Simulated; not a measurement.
# Bands by layer and vacuum level of monolayer Ta3SBr7

Aim: the bands that angle-resolved photoemission would see on monolayer Ta3SBr7, and the vacuum level.

Method: DFT, PBEsol, plane-wave PAW, default files, scalar-relativistic, in the first sound run; inputs show where later runs differ.

### Step 1. Starting point

Symmetry: Cm, No. 8, monoclinic system. The conventional cell has a = 12.344 Å, b = 7.125 Å, c = 8.972 Å, α = 90.00°, β = 132.89°, γ = 90.00°. Nearest to Ta lie 1 S at 2.40 Å and 5 Br at 2.55 to 2.83 Å and 2 Ta at 2.85 Å. Br has 2 Ta at 2.55 Å nearest. Br has 2 Ta at 2.70 Å nearest. Nearest to Br lie 2 Ta at 2.70 Å. Farther neighbours and most contacts between anions are not listed.

Structure file:

```cif
data_structure
_symmetry_space_group_name_H-M 'P 1'
_symmetry_Int_Tables_number 1
_cell_length_a 7.1261
_cell_length_b 7.1261
_cell_length_c 8.9723
_cell_angle_alpha 126.120
_cell_angle_beta 126.120
_cell_angle_gamma 59.989
_cell_volume 289.05
loop_
_atom_site_label
_atom_site_type_symbol
_atom_site_fract_x
_atom_site_fract_y
_atom_site_fract_z
_atom_site_occupancy
Ta1 Ta 0.35355 0.75355 0.38714 1
Ta2 Ta 0.75355 0.35355 0.38714 1
Ta3 Ta 0.35314 0.35314 0.38643 1
Br4 Br 0.78270 0.27826 0.64580 1
Br5 Br 0.27826 0.78270 0.64580 1
Br6 Br 0.38295 0.87779 0.17032 1
Br7 Br 0.87779 0.38295 0.17032 1
Br8 Br 0.78332 0.78332 0.64714 1
Br9 Br 0.87816 0.87816 0.17089 1
Br10 Br 0.25816 0.25816 0.59841 1
S11 S 0.35603 0.35603 0.12200 1
```

### Step 2. The crystal that the slab is cut from

The crystal itself, as given and without relaxation, is the reference for what the surface changes.

File input.yaml:

```yaml
crystal:
  lattice:
    - [6.1717524174, -3.5624584695, 0.0]
    - [6.1717524174, 3.5624584695, 0.0]
    - [-6.1068907217, 0.0, 6.5732601094]
  atoms:
    - { symbol: Ta, position: [0.35354953, 0.75355008, 0.38714285] }
    - { symbol: Ta, position: [0.75355008, 0.35354953, 0.38714285] }
    - { symbol: Ta, position: [0.35313799, 0.35313799, 0.38643] }
    - { symbol: Br, position: [0.78269964, 0.27825907, 0.64580064] }
    - { symbol: Br, position: [0.27825907, 0.78269964, 0.64580064] }
    - { symbol: Br, position: [0.3829468, 0.87778922, 0.17031855] }
    - { symbol: Br, position: [0.87778922, 0.3829468, 0.17031855] }
    - { symbol: Br, position: [0.7833199, 0.7833199, 0.6471442] }
    - { symbol: Br, position: [0.87815997, 0.87815997, 0.17088842] }
    - { symbol: Br, position: [0.25815717, 0.25815717, 0.59841255] }
    - { symbol: S, position: [0.35603068, 0.35603068, 0.12200273] }
kpoints:
  mp_grid: { grid: [4, 4, 4] }
scf:
  occupations: { method: fermi_dirac, width: 0.02 }
  n_extra_bands: 4
hamiltonian:
  xc: pbesol
  pseudopotentials: { kind: paw }
output:
  forces: true
  stress: true
```

Launch:

```console
$ dft run input.yaml --threads 4 --pin off --max-ram 8192MiB --backend cpu --events-out ev --progress --plain --runs-dir out
```

Numbers of over 12 decimals in the logs are rounded to 6 here.

The log of the run:

```text
scf.n_extra_bands = 4 over 47 filled bands (N_el = 94.0): the run solves 51 bands
Engine: dft, aarch64-unknown-linux-gnu
Pseudopotentials: kind: paw
Pseudopotential: Ta, paw, valence charge 13, recommended cutoff 420 eV (normal), Ta.paw
Pseudopotential: Br, paw, valence charge 7, recommended cutoff 420 eV (normal), Br.paw
Pseudopotential: S, paw, valence charge 6, recommended cutoff 420 eV (normal), S.paw
Functional definition: PBEsol
  exchange = pbesol_x
  correlation = pbesol_c
Crystal: 11 atoms, lattice volume = 289.047 Å³
Basis set: ecut = 420 eV, 5627 PW (Γ), exchange–correlation on 96×96×120 points (8 copies of the dense FFT grid, shifted against one another)
Bands: 51, of which v1, the nominal top of the filled ones, is band 47 counted from 1 (46 counted from 0)
Symmetry: 2 space group operations
Space group: Cm (ITA 8), of the structure as read, at distance tolerance 6.6e-5 Å
k-points: 24 of 64 (time reversal used)
Non-local potential: Ta, projectors of the file, l = 0: 3, l = 1: 2, l = 2: 2, l = 3: 1
Non-local potential: Br, projectors of the file, l = 0: 2, l = 1: 2, l = 2: 2
Non-local potential: S, projectors of the file, l = 0: 2, l = 1: 2, l = 2: 2
PAW form: soft (Blöchl's): semilocal exchange-correlation on the pseudo side does not see the compensation charge
PAW frozen core: Ta, regenerated for the run's functional, and the local potential with it (the file was generated under x = pbe(κ = 0.804, μ = 0.219515), c = pbe(β = 0.066725))
PAW frozen core: Br, regenerated for the run's functional, and the local potential with it (the file was generated under x = pbe(κ = 0.804, μ = 0.219515), c = pbe(β = 0.066725))
PAW frozen core: S, regenerated for the run's functional, and the local potential with it (the file was generated under x = pbe(κ = 0.804, μ = 0.219515), c = pbe(β = 0.066725))
PAW one-centre angular grid: Ta, 590 points (default); XC on 64 Gauss nodes
PAW one-centre angular grid: Br, 110 points (default); XC on 64 Gauss nodes
PAW one-centre angular grid: S, 110 points (default); XC on 64 Gauss nodes
Initial density: superposition of atomic densities (neutral atoms: chi_scale 0, normalization atom), corrected by the library's trained network
Initial wavefunctions: pseudopotential atomic-orbital guess
Functional: x = pbesol(κ = 0.804, μ = 0.123457), c = pbesol(β = 0.046)
SCF iter   1: F=—  HF=-49470.253492 eV  |F-HF|=—  |Δ(HF+E_count)|=         —  Δρ=5.87e-3  dr2=1.36e-1  ethr=1.77e-3  ⟨swp⟩=6.9  Hψ=5603  notcnv=0
preconditioner: auto → Resta (q_TF=auto, 2.262 Å⁻¹)  ε∞=6.4  [insulator: Δε(μ)=0.835 eV  Ē_g=7.852 eV  σ=0.020 eV  W_gap=1.00  n_scr=62 (ndim 8)  ℏωp=18.3 eV  f_vac=0.048  D(μ)=0.00/eV (n_scr^D=0)  ε∞_Penn≈6.4]
SCF iter   2: F=—  HF=-49470.233936 eV  |F-HF|=—  |Δ(HF+E_count)|=   1.96e-2  Δρ=2.96e-3  dr2=2.26e-2  ethr=1.44e-4  ⟨swp⟩=3.4  Hψ=2419  notcnv=0
SCF iter   3: F=—  HF=-49470.231304 eV  |F-HF|=—  |Δ(HF+E_count)|=   2.63e-3  Δρ=9.55e-4  dr2=4.67e-3  ethr=2.41e-5  ⟨swp⟩=2.9  Hψ=2383  notcnv=0
SCF iter   4: F=—  HF=-49470.231309 eV  |F-HF|=—  |Δ(HF+E_count)|=   4.30e-6  Δρ=5.54e-4  dr2=2.79e-3  ethr=4.96e-6  ⟨swp⟩=2.0  Hψ=1939  notcnv=0
SCF iter   5: F=—  HF=-49470.231056 eV  |F-HF|=—  |Δ(HF+E_count)|=   2.52e-4  Δρ=1.85e-4  dr2=1.55e-4  ethr=2.97e-6  ⟨swp⟩=2.1  Hψ=1750  notcnv=0
SCF iter   6: F=—  HF=-49470.231096 eV  |F-HF|=—  |Δ(HF+E_count)|=   4.02e-5  Δρ=4.39e-5  dr2=9.68e-6  ethr=1.65e-7  ⟨swp⟩=2.0  Hψ=1903  notcnv=0
SCF iter   7: F=—  HF=-49470.230963 eV  |F-HF|=—  |Δ(HF+E_count)|=   1.33e-4  Δρ=1.34e-5  dr2=1.21e-6  ethr=1.03e-8  ⟨swp⟩=2.0  Hψ=2033  notcnv=0
SCF iter   8: F=—  HF=-49470.230964 eV  |F-HF|=—  |Δ(HF+E_count)|=   1.00e-6  Δρ=4.13e-6  dr2=1.19e-7  ethr=1.28e-9  ⟨swp⟩=2.0  Hψ=1876  notcnv=0
SCF iter   9: F=-49470.230964 eV  HF=-49470.230964 eV  |F-HF|=1.01e-8  |Δ(HF+E_count)|=   1.20e-7  Δρ=1.44e-6  dr2=1.41e-8  ethr=1.06e-10  ⟨swp⟩=5.0  Hψ=5018  notcnv=0
SCF 1 converged in 9 iterations: F = -49470.230964 eV  dr2 = 1.41e-8
  greatest PAW one-centre occupation: 1.000 electrons in one spin orbital (limit 2), on the Ta atom at site 1 (counted from 0), in its partial waves of l = 0
SCF converged after 9 iterations
Free energy (F): -49470.230964 eV
Harris-Foulkes:  -49470.230964 eV  (|F-HF|=1.01e-8)
Internal energy: -49470.230964 eV  (E = F + TS)
E sigma→0 (E₀):  -49470.230964 eV
Fermi energy:    7.156682 eV
--- Per-component energies (eV) ---
  E_band       = -820.450920
  E_kinetic    = 2137.884446
  E_local      = -6253.361838  (includes V_loc(G=0)·N_el)
  E_nonlocal   = 574.324396
  E_hartree    = 2288.440339
  E_xc         = -2575.580126
  E_vxc        = -1423.096310  (∫ρ·V_xc dr)
  E_paw        = -40822.559975  (= ΣΔE_a)
  E_vpaw       = -433.081296  (= ΣTr[D̂ρ^β])
  E_aug_tail   = 0.000434  (compensation charges beyond the density's cutoff)
  E_ewald      = -4820.727423
  E_core_change = 1.348781  (= ΣΔE_core)
  E_smearing   = -0.000000  (= −TS)
  E_closure    = -0.000000  (closes the sum)
  Σ components = -49470.230964   (vs F -49470.230964, Δ=0.00e0)
--- Forces (eV/Å), atoms counted from 1 ---
  atom   1  Ta     0.13243676     0.23078320     0.05684118
  atom   2  Ta     0.13243676    -0.23078320     0.05684118
  atom   3  Ta    -0.26726091    -0.00000000     0.07388664
  atom   4  Br     0.06668318     0.10866955    -0.22340370
  atom   5  Br     0.06668318    -0.10866955    -0.22340370
  atom   6  Br    -0.03467050     0.05746391     0.20858979
  atom   7  Br    -0.03467050    -0.05746391     0.20858979
  atom   8  Br    -0.13230777    -0.00000000    -0.23550638
  atom   9  Br     0.07376907     0.00000000     0.19318582
  atom  10  Br    -0.00221879     0.00000000    -0.28341518
  atom  11  S     -0.00084820    -0.00000000     0.16775979
  max |Σ_I F_I| component: 3.48e-5 eV/Å
--- Stress (GPa, compression-positive) ---
       -2.130823       0.000000      -0.008240
        0.000000      -2.139926      -0.000000
       -0.008240      -0.000000      -1.661097
  P = ⅓ Tr σ = -1.9773 GPa (-19.773 kbar)
```

The job ended after 7.2 s (4 threads of Arm Neoverse V2, shared host; peak memory 0.75 GiB).

Numbers from this step:

```yaml
free_energy: -49470.2310 eV
fermi_energy: 7.157 eV
gap_by_band_count: 0.7977 eV
symmetry_operations: 2
pressure: -1.977 GPa
```

The largest force, 0.28 eV/Å, shows that the atoms would still move at this level, mesh and basis. At -2.0 GPa the cell is away from the equilibrium volume of this level: left free, it would shrink.

(Part 1 of 5 ends here.)

[Logs are printed without paths, hosts, clocks, repeated set-up lines and the standing remarks that a program may print on its own settings, such as how far it seeks lower states.]

[Hosts, paths, dates, database ids (printed as entryN), source tags and the programs' standing remarks are cut or masked in the printed files.]

[Maps of the electrostatic potential energy from the program leave out the sawtooth potential of an applied field or a dipole correction, so their vacuum need not be flat; work functions include it.]
